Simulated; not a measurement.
## Te2W (model structure) sheet: optical absorption

Wanted: the polarisability per area and the absorbance of a Te2W (model structure) sheet. The structure is a model built here, which may or may not match a known phase.

Method: DFT, PBE, plane-wave PAW, default files, scalar-relativistic, independent-particle optical response without local fields.

### 1. The starting structure

The cell holds 3 atoms: 1 W and 2 Te. Its edges and angles: a = 3.620 Å, b = 6.270 Å, c = 31.079 Å, α = 90.0°, β = 90.0°, γ = 30.0°. All Mo replaced by W in a single layer of Te2Mo. Vacuum lies along c. The height across the vacuum is the one that the program set for its solve, not the one typed.

Coordinates:

```cif
data_structure
_symmetry_space_group_name_H-M 'P 1'
_symmetry_Int_Tables_number 1
_cell_length_a 3.6200
_cell_length_b 6.2700
_cell_length_c 31.0788
_cell_angle_alpha 90.000
_cell_angle_beta 90.000
_cell_angle_gamma 30.000
_cell_volume 352.71
loop_
_atom_site_label
_atom_site_type_symbol
_atom_site_fract_x
_atom_site_fract_y
_atom_site_fract_z
_atom_site_occupancy
W1 W 0.00000 0.33333 0.31503 1
Te2 Te 0.00000 0.00000 0.37355 1
Te3 Te 0.00000 0.00000 0.25645 1
```

### 2. Relaxation

The structure was built or cut out here, so it is relaxed before any spectrum is computed.

This step: DFT, PBE, plane-wave PAW, default files, scalar-relativistic, relaxation.

input.yaml reads:

```yaml
crystal:
  lattice:
    - [3.6200076, 0.0, 0.0]
    - [5.4300114, 3.13501854, 0.0]
    - [0.0, 0.0, 19.57947964]
  atoms:
    - { symbol: W, position: [0.0, 0.33333333, 0.50004662] }
    - { symbol: Te, position: [0.0, 0.0, 0.59293953] }
    - { symbol: Te, position: [0.0, 0.0, 0.40706047] }
  periodic: [true, true, false]
kpoints:
  mp_grid: { grid: [14, 14, 1] }
scf:
  occupations: { method: fermi_dirac, width: 0.05 }
hamiltonian:
  xc: pbe
  pseudopotentials: { kind: paw }
output:
  forces: true
  stress: true
relax:
  f_tol: 0.02
  max_steps: 50
  cell: {}
```

Started as:

```
> dft run input.yaml --threads 4 --pin off --max-ram 8192MiB --backend cpu --events-out ev --progress --plain --runs-dir out
```

Numbers of over 12 decimals in the logs are rounded to 6 here.

The log of the run:

```text
Warning: crystal.periodic: the lattice vector that does not repeat stood 0.000° off the slab's normal, 19.579 Å along it as the deck builds it. The run solves the slab on a vector along the normal, 31.079 Å long, with every atom where it was (on the deck's vector they left 15.94 Å outside them, and the widest stretch free of ions among them is 1.82 Å). A fractional position that the run reports is one of the run's ce [...]
crystal.periodic: the lattice vector that does not repeat stood 0.000° off the slab's normal, 19.579 Å along it as the deck builds it. The run solves the slab on a vector along the normal, 31.079 Å long, with every atom where it was (on the deck's vector they left 15.94 Å outside them, and the widest stretch free of ions among them is 1.82 Å). A fractional position that the run reports is one of the run's cell, which [...]
Engine: dft, x86_64-unknown-linux-gnu
Pseudopotentials: kind: paw
Pseudopotential: W, paw, valence charge 14, recommended cutoff 420 eV (normal), W.paw
Pseudopotential: Te, paw, valence charge 16, recommended cutoff 420 eV (normal), Te.paw
Functional definition: PBE
  parameter kappa = 0.804
  parameter beta = 0.066725
  exchange = pbe_x(kappa = kappa, mu = beta*pi^2/3)
  correlation = pbe_c(beta = beta)
Crystal: 3 atoms, lattice volume = 352.707 Å³
Basis set: ecut = 420 eV, 6775 PW (Γ), exchange–correlation on 50×90×432 points (8 copies of the dense FFT grid, shifted against one another)
Bands: 28, of which v1, the nominal top of the filled ones, is band 23 counted from 1 (22 counted from 0)
Symmetry: 6 space group operations
Space group: P3m1 (ITA 156), of the structure as read, at distance tolerance 7.1e-5 Å
k-points: 24 of 196 (time reversal used)
Non-local potential: W, projectors of the file, l = 0: 3, l = 1: 2, l = 2: 2, l = 3: 1
Non-local potential: Te, projectors of the file, l = 0: 2, l = 1: 2, l = 2: 2, l = 3: 2
PAW form: soft (Blöchl's): semilocal exchange-correlation on the pseudo side does not see the compensation charge
PAW one-centre angular grid: W, 590 points (default); XC on 64 Gauss nodes
PAW one-centre angular grid: Te, 590 points (default); XC on 64 Gauss nodes
Initial density: superposition of atomic densities (neutral atoms: chi_scale 0, normalization atom), corrected by the library's trained network
Initial wavefunctions: pseudopotential atomic-orbital guess
Functional: x = pbe(κ = 0.804, μ = 0.219515), c = pbe(β = 0.066725)
SCF iter   1: F=—  HF=-24344.891714 eV  |F-HF|=—  |Δ(HF+E_count)|=         —  Δρ=1.98e-3  dr2=6.23e-3  ethr=1.77e-3  ⟨swp⟩=15.0  Hψ=4933  notcnv=0
preconditioner: auto → Resta (q_TF=auto, 1.943 Å⁻¹)  ε∞=2.3  [insulator: Δε(μ)=1.081 eV  Ē_g=7.268 eV  σ=0.050 eV  W_gap=1.00  n_scr=18 (ndim 8)  ℏωp=8.4 eV  f_vac=0.752  D(μ)=0.00/eV (n_scr^D=0)  ε∞_Penn≈2.3  vacuum switching on, ρ_ref=3.8e-3 e/Å³]
SCF iter   2: F=—  HF=-24344.898115 eV  |F-HF|=—  |Δ(HF+E_count)|=   6.40e-3  Δρ=1.09e-3  dr2=1.93e-3  ethr=1.35e-5  ⟨swp⟩=3.5  Hψ=1882  notcnv=0  defer=4
SCF iter   3: F=—  HF=-24344.900917 eV  |F-HF|=—  |Δ(HF+E_count)|=   2.80e-3  Δρ=2.87e-4  dr2=1.98e-3  ethr=4.20e-6  ⟨swp⟩=3.3  Hψ=1266  notcnv=0  defer=4
SCF iter   4: F=—  HF=-24344.900755 eV  |F-HF|=—  |Δ(HF+E_count)|=   1.62e-4  Δρ=1.19e-4  dr2=4.82e-4  ethr=4.20e-6  ⟨swp⟩=2.8  Hψ=867  notcnv=0  defer=4
SCF iter   5: F=—  HF=-24344.900717 eV  |F-HF|=—  |Δ(HF+E_count)|=   3.81e-5  Δρ=5.72e-5  dr2=2.00e-5  ethr=1.05e-6  ⟨swp⟩=2.5  Hψ=951  notcnv=0  defer=4
SCF iter   6: F=—  HF=-24344.900810 eV  |F-HF|=—  |Δ(HF+E_count)|=   9.34e-5  Δρ=6.16e-5  dr2=6.85e-5  ethr=4.35e-8  ⟨swp⟩=4.2  Hψ=1520  notcnv=0  defer=4
SCF iter   7: F=—  HF=-24344.900804 eV  |F-HF|=—  |Δ(HF+E_count)|=   5.96e-6  Δρ=1.24e-5  dr2=3.06e-6  ethr=4.35e-8  ⟨swp⟩=2.6  Hψ=882  notcnv=0  defer=4
SCF iter   8: F=—  HF=-24344.900804 eV  |F-HF|=—  |Δ(HF+E_count)|=   1.71e-7  Δρ=3.73e-6  dr2=1.23e-7  ethr=6.66e-9  ⟨swp⟩=2.2  Hψ=949  notcnv=0  defer=4
SCF iter   9: F=-24344.900804 eV  HF=-24344.900804 eV  |F-HF|=1.65e-9  |Δ(HF+E_count)|=   4.98e-8  Δρ=6.19e-7  dr2=2.16e-9  ethr=2.17e-10  ⟨swp⟩=7.2  Hψ=3037  notcnv=0
SCF 1 converged in 9 iterations: F = -24344.900804 eV  dr2 = 2.16e-9
  greatest PAW one-centre occupation: 0.999 electrons in one spin orbital (limit 2), on the W atom at site 0 (counted from 0), in its partial waves of l = 0
relax step   1: F+E_penalty+E_count = -24344.90080427 eV  Δ(F+E_penalty+E_count) = +0.000e0 eV  max|allowed force component| = 4.132e-1 eV/Å  Δτ_max = 0.0000 Å  P = -2.462 N/m  Ω = 352.707 Å³  fix = [c, alpha, beta]  reactions: c -0.000 N/m  (9 SCF iters, dr2 threshold 1.00e-7 eV, accepted)
Crystal: 3 atoms, lattice volume = 340.482 Å³
Basis set: ecut = 420 eV, 6565 PW (Γ), exchange–correlation on 50×90×432 points (8 copies of the dense FFT grid, shifted against one another)
Initial density: handed on by an earlier stage of this run
Initial wavefunctions: those handed on with the density
iter 1 solved again at ethr=2.69e-4 eV; its pass at ethr=3.10e-3 eV (dr2=1.24e-1 eV) is discarded
SCF iter   1: F=—  HF=-24344.871303 eV  |F-HF|=—  |Δ(HF+E_count)|=         —  Δρ=3.81e-3  dr2=1.24e-1  ethr=2.69e-4  ⟨swp⟩=2.6  Hψ=5377  notcnv=0
preconditioner: auto → Resta (q_TF=auto, 1.954 Å⁻¹)  ε∞=2.2  [insulator: Δε(μ)=1.045 eV  Ē_g=7.650 eV  σ=0.050 eV  W_gap=1.00  n_scr=18 (ndim 8)  ℏωp=8.5 eV  f_vac=0.754  D(μ)=0.00/eV (n_scr^D=0)  ε∞_Penn≈2.2  vacuum switching on, ρ_ref=4.2e-3 e/Å³]
SCF iter   2: F=—  HF=-24344.872282 eV  |F-HF|=—  |Δ(HF+E_count)|=   9.79e-4  Δρ=3.26e-3  dr2=1.42e-1  ethr=2.69e-4  ⟨swp⟩=4.1  Hψ=1285  notcnv=0
SCF iter   3: F=—  HF=-24344.854002 eV  |F-HF|=—  |Δ(HF+E_count)|=   1.83e-2  Δρ=1.03e-3  dr2=3.08e-3  ethr=2.69e-4  ⟨swp⟩=3.5  Hψ=1249  notcnv=0  defer=2
SCF iter   4: F=—  HF=-24344.853072 eV  |F-HF|=—  |Δ(HF+E_count)|=   9.31e-4  Δρ=2.10e-4  dr2=5.54e-4  ethr=6.70e-6  ⟨swp⟩=3.4  Hψ=1313  notcnv=0  defer=2
SCF iter   5: F=—  HF=-24344.853104 eV  |F-HF|=—  |Δ(HF+E_count)|=   3.20e-5  Δρ=1.23e-4  dr2=8.43e-4  ethr=1.20e-6  ⟨swp⟩=3.1  Hψ=1044  notcnv=0  defer=2
SCF iter   6: F=—  HF=-24344.853034 eV  |F-HF|=—  |Δ(HF+E_count)|=   7.01e-5  Δρ=4.12e-5  dr2=9.61e-6  ethr=1.20e-6  ⟨swp⟩=2.6  Hψ=852  notcnv=0  defer=2
SCF iter   7: F=—  HF=-24344.853092 eV  |F-HF|=—  |Δ(HF+E_count)|=   5.89e-5  Δρ=1.04e-5  dr2=4.69e-7  ethr=2.09e-8  ⟨swp⟩=3.8  Hψ=1491  notcnv=0  defer=2
SCF iter   8: F=-24344.853093 eV  HF=-24344.853093 eV  |F-HF|=8.70e-9  |Δ(HF+E_count)|=   2.96e-8  Δρ=3.59e-6  dr2=5.00e-8  ethr=6.52e-10  ⟨swp⟩=7.1  Hψ=3013  notcnv=0
SCF 2 converged in 8 iterations: F = -24344.853093 eV  dr2 = 5.00e-8
[...]
preconditioner: auto → Resta (q_TF=auto, 1.949 Å⁻¹)  ε∞=2.3  [insulator: Δε(μ)=1.163 eV  Ē_g=7.434 eV  σ=0.050 eV  W_gap=1.00  n_scr=18 (ndim 8)  ℏωp=8.5 eV  f_vac=0.749  D(μ)=0.00/eV (n_scr^D=0)  ε∞_Penn≈2.3  vacuum switching on, ρ_ref=4.0e-3 e/Å³]
SCF iter   2: F=—  HF=-24344.940365 eV  |F-HF|=—  |Δ(HF+E_count)|=   1.16e-3  Δρ=2.48e-3  dr2=8.54e-2  ethr=1.41e-4  ⟨swp⟩=3.9  Hψ=1230  notcnv=0
SCF iter   3: F=—  HF=-24344.930221 eV  |F-HF|=—  |Δ(HF+E_count)|=   1.01e-2  Δρ=8.98e-4  dr2=2.61e-3  ethr=1.41e-4  ⟨swp⟩=3.1  Hψ=1154  notcnv=0
SCF iter   4: F=—  HF=-24344.929632 eV  |F-HF|=—  |Δ(HF+E_count)|=   5.89e-4  Δρ=2.13e-4  dr2=3.26e-4  ethr=5.67e-6  ⟨swp⟩=3.3  Hψ=1180  notcnv=0
SCF iter   5: F=—  HF=-24344.929642 eV  |F-HF|=—  |Δ(HF+E_count)|=   1.07e-5  Δρ=9.30e-5  dr2=5.25e-4  ethr=7.09e-7  ⟨swp⟩=3.4  Hψ=1337  notcnv=0
SCF iter   6: F=—  HF=-24344.929600 eV  |F-HF|=—  |Δ(HF+E_count)|=   4.22e-5  Δρ=3.75e-5  dr2=1.14e-5  ethr=7.09e-7  ⟨swp⟩=2.5  Hψ=804  notcnv=0
SCF iter   7: F=—  HF=-24344.929609 eV  |F-HF|=—  |Δ(HF+E_count)|=   8.92e-6  Δρ=1.52e-5  dr2=1.75e-6  ethr=2.47e-8  ⟨swp⟩=3.5  Hψ=1193  notcnv=0
SCF iter   8: F=—  HF=-24344.929692 eV  |F-HF|=—  |Δ(HF+E_count)|=   8.30e-5  Δρ=4.34e-6  dr2=1.73e-7  ethr=3.79e-9  ⟨swp⟩=2.3  Hψ=899  notcnv=0
SCF iter   9: F=—  HF=-24344.929692 eV  |F-HF|=—  |Δ(HF+E_count)|=   2.69e-8  Δρ=6.55e-7  dr2=1.91e-9  ethr=3.76e-10  ⟨swp⟩=3.2  Hψ=1140  notcnv=0
SCF iter  10: F=—  HF=-24344.929692 eV  |F-HF|=—  |Δ(HF+E_count)|=   5.61e-9  Δρ=1.22e-7  dr2=1.04e-10  ethr=4.14e-12  ⟨swp⟩=3.8  Hψ=1601  notcnv=0
SCF iter  11: F=-24344.929692 eV  HF=-24344.929692 eV  |F-HF|=2.04e-10  |Δ(HF+E_count)|=  5.68e-10  Δρ=2.89e-8  dr2=8.82e-12  ethr=1.00e-12  ⟨swp⟩=10.8  Hψ=4549  notcnv=0
SCF 3 converged in 11 iterations: F = -24344.929692 eV  dr2 = 8.82e-12
  Residual-converged pass: ⟨swp⟩=1.0  Hψ=771  notcnv=0  max |occ|·‖R‖ = 7.1e-9 eV (tolerance 1.0e-8 eV)  dr2=8.82e-12  dr2_onsite=1.87e-13  max |Δocc| = 2.1e-17
relax step   3: F+E_penalty+E_count = -24344.92969211 eV  Δ(F+E_penalty+E_count) = -2.889e-2 eV  max|allowed force component| = 7.788e-2 eV/Å  Δτ_max = 0.0112 Å  P = -0.910 N/m  Ω = 345.896 Å³  energy of the carried Pulay correction = +3.071e-4 eV  fix = [c, alpha, beta]  reactions: c -0.000 N/m  (11 SCF iters, accepted)
[...]
relax step   4: F+E_penalty+E_count = -24344.93413846 eV  Δ(F+E_penalty+E_count) = -4.446e-3 eV  max|allowed force component| = 2.132e-2 eV/Å  Δτ_max = 0.0087 Å  P = +0.122 N/m  Ω = 339.694 Å³  energy of the carried Pulay correction = +5.920e-4 eV  fix = [c, alpha, beta]  reactions: c +0.000 N/m  (8 SCF iters, dr2 threshold 3.00e-7 eV, accepted)
[...]
relax step   5: F+E_penalty+E_count = -24344.93429004 eV  Δ(F+E_penalty+E_count) = -1.516e-4 eV  max|allowed force component| = 4.819e-3 eV/Å  Δτ_max = 0.0041 Å  P = +0.003 N/m  Ω = 340.806 Å³  energy of the carried Pulay correction = +5.405e-4 eV  fix = [c, alpha, beta]  reactions: c +0.000 N/m  (7 SCF iters, dr2 threshold 2.84e-8 eV, accepted)
Basis set: ecut = 420 eV, 6565 PW (Γ), exchange–correlation on 48×90×432 points (8 copies of the dense FFT grid, shifted against one another)
Initial wavefunctions: pseudopotential atomic-orbital guess (no wavefunctions were taken with the density)
iter 1 solved again at ethr=4.51e-8 eV; its pass at ethr=3.10e-3 eV (dr2=2.08e-5 eV) is discarded
SCF iter   1: F=—  HF=-24344.933650 eV  |F-HF|=—  |Δ(HF+E_count)|=         —  Δρ=2.40e-5  dr2=2.79e-7  ethr=4.51e-8  ⟨swp⟩=7.3  Hψ=8276  notcnv=0
preconditioner: auto → Resta (q_TF=auto, 1.954 Å⁻¹)  ε∞=2.3  [insulator: Δε(μ)=1.194 eV  Ē_g=7.464 eV  σ=0.050 eV  W_gap=1.00  n_scr=18 (ndim 8)  ℏωp=8.5 eV  f_vac=0.749  D(μ)=0.00/eV (n_scr^D=0)  ε∞_Penn≈2.3  vacuum switching on, ρ_ref=4.0e-3 e/Å³]
SCF iter   2: F=—  HF=-24344.933742 eV  |F-HF|=—  |Δ(HF+E_count)|=   9.21e-5  Δρ=1.21e-5  dr2=7.11e-8  ethr=6.07e-10  ⟨swp⟩=3.9  Hψ=1734  notcnv=0
SCF iter   3: F=—  HF=-24344.933742 eV  |F-HF|=—  |Δ(HF+E_count)|=   8.34e-8  Δρ=2.04e-6  dr2=5.89e-8  ethr=1.55e-10  ⟨swp⟩=3.0  Hψ=1332  notcnv=0
SCF iter   4: F=—  HF=-24344.933742 eV  |F-HF|=—  |Δ(HF+E_count)|=  1.16e-10  Δρ=1.32e-6  dr2=3.77e-8  ethr=1.28e-10  ⟨swp⟩=3.0  Hψ=974  notcnv=0
SCF iter   5: F=—  HF=-24344.933742 eV  |F-HF|=—  |Δ(HF+E_count)|=   1.14e-9  Δρ=6.00e-7  dr2=5.90e-9  ethr=8.20e-11  ⟨swp⟩=2.0  Hψ=824  notcnv=0
SCF iter   6: F=—  HF=-24344.933742 eV  |F-HF|=—  |Δ(HF+E_count)|=  1.42e-10  Δρ=2.19e-7  dr2=7.50e-10  ethr=1.28e-11  ⟨swp⟩=2.3  Hψ=910  notcnv=0
SCF iter   7: F=—  HF=-24344.933742 eV  |F-HF|=—  |Δ(HF+E_count)|=  5.46e-11  Δρ=3.27e-8  dr2=2.18e-11  ethr=1.63e-12  ⟨swp⟩=2.3  Hψ=977  notcnv=0
SCF iter   8: F=-24344.933742 eV  HF=-24344.933742 eV  |F-HF|=2.55e-11  |Δ(HF+E_count)|=  7.28e-12  Δρ=9.91e-9  dr2=6.55e-13  ethr=1.00e-12  ⟨swp⟩=10.6  Hψ=4352  notcnv=0
SCF 6 converged in 8 iterations: F = -24344.933742 eV  dr2 = 6.55e-13
relax step   6: F+E_penalty+E_count = -24344.93374234 eV  Δ(F+E_penalty+E_count) = +5.477e-4 eV  max|allowed force component| = 4.922e-3 eV/Å  Δτ_max = 0.0000 Å  P = +0.003 N/m  Ω = 340.806 Å³  fix = [c, alpha, beta]  reactions: c +0.000 N/m  stress off target by 3.08e-3 N/m on what of the cell is left free  SCF on the basis re-selected at this cell (its energy is not comparable with the rows above)  (8 SCF iters)
basis re-selected at this cell: Δ(F+E_penalty+E_count) = +5.477e-4 eV, ΔP = -0.000 N/m vs the last step (what re-selecting the basis moved, of the pressure what is left beyond the Pulay correction that the steps carried, after the strain that the cell walked since its last selection, with what the two solves' SCF thresholds leave and, on support functions, any second-order correction that the steps lacked; it is no measure of the basis error at this ecutwfc). The dense FFT grid was sized anew with the basis: this SCF ran on 24×45×216 points, the steps before it on 25×45×216, so part of this shift can come from that change (see relax.cell in the input reference). [rest of the remark cut]
SCF converged after 8 iterations
Free energy (F): -24344.933742 eV
Harris-Foulkes:  -24344.933742 eV  (|F-HF|=2.55e-11)
Internal energy: -24344.933742 eV  (E = F + TS)
E sigma→0 (E₀):  -24344.933742 eV
Entropy (-TS):   -0.000001 eV (-0.000 meV/atom)
Fermi energy:    -4.139486 eV
--- Per-component energies (eV) ---
  E_band       = -1405.615344
  E_kinetic    = 811.693548
  E_local      = -106608.079780  (includes V_loc(G=0)·N_el)
  E_nonlocal   = -618.345089
  E_hartree    = 53171.318477
  E_xc         = -515.124627
  E_vxc        = -446.633661  (∫ρ·V_xc dr)
  E_paw        = -17888.442700  (= ΣΔE_a)
  E_vpaw       = -886.887061  (= ΣTr[D̂ρ^β])
  E_aug_tail   = -0.000422  (compensation charges beyond the density's cutoff)
  E_ewald      = 47302.046851
  E_smearing   = -0.000001  (= −TS)
  E_closure    = 0.000000  (closes the sum)
  Σ components = -24344.933742   (vs F -24344.933742, Δ=0.00e0)
--- Forces (eV/Å), atoms counted from 1 ---
  atom   1  W     -0.00000000     0.00000000     0.00000069
  atom   2  Te     0.00000000    -0.00000000     0.00492073
  atom   3  Te     0.00000000    -0.00000000    -0.00492154
  max |Σ_I F_I| component: 1.11e-7 eV/Å
--- 2D stress c σ (N/m, compression-positive) ---
        0.003077      -0.000000      -0.000000
       -0.000000       0.003077      -0.000000
       -0.000000      -0.000000       0.000000
  P = ½ c Tr σ = 0.0031 N/m
--- Relaxed structure (5 steps of the walk, 4 accepted, 1 SCFs on fresh bases) ---
  F+E_penalty+E_count = -24344.93374234 eV   max|allowed force component| = 4.922e-3 eV/Å   (the final SCF, on the basis selected at the relaxed cell)
  cell:  # Å, volume = 340.8062 Å³
    - [3.558411, 8.317241191495142e-16, 0]
    - [5.337616, 3.081674, 0]
    - [0, 0, 31.078831]
  atoms:
    - { symbol: W, position: [1.1102230246251565e-16, 0.333333, 0.315007] }
    - { symbol: Te, position: [-1.2333661992389653e-19, 1.2335811476632911e-17, 0.373354] }
    - { symbol: Te, position: [1.3577914998613463e-19, 1.2335811476632911e-17, 0.256659] }
```

Wall time 23 s (4 threads of Intel Xeon Platinum 8488C (Sapphire Rapids), shared host); peak memory 0.86 GiB; 86 s of CPU time.

With the open boundary the program solves in a cell lengthened to 31.1 Å along the normal; volumes below are of that cell.

The steps of the relaxation:

```
step  energy less that of the first step (eV)  largest force component (eV/Å)  volume (Å³)
   1                                   0.0000                          0.4132       352.71
   2                                   0.0477                          1.1677       340.48
   3                                  -0.0289                          0.0779       345.90
   4                                  -0.0333                          0.0213       339.69
   5                                  -0.0335                          0.0048       340.81
  6*                                  -0.0329                          0.0049       340.81
```

Relaxation steps marked * repeat the geometry before them on a plane-wave basis chosen anew for their cell, so energy and pressure can jump there. Relaxation step 2 was tried and not accepted.

Forces are held to the 6 operations that the run works with; a distortion that breaks them can't arise in this run.

```
cell as run  before  after  change
      a (Å)   3.620  3.558  -1.7 %
      b (Å)   6.270  6.163  -1.7 %
```

The relaxed structure:

```xyz
3
Lattice="3.5584 0.0000 0.0000 5.3376 3.0817 0.0000 0.0000 0.0000 31.0788" Properties=species:S:1:pos:R:3
W     1.7792    1.0272    9.7900
Te    0.0000    0.0000   11.6034
Te    0.0000    0.0000    7.9767
```

The relaxation ends with a largest force component of 0.0049 eV/Å.

[end of part 1 of 3]

[Logs are printed without paths, hosts, clocks, repeated set-up lines and the standing remarks that a program may print on its own settings, such as how far it seeks lower states.]

[Hosts, paths, dates, database ids (printed as entryN), source tags and the programs' standing remarks are cut or masked in the printed files.]
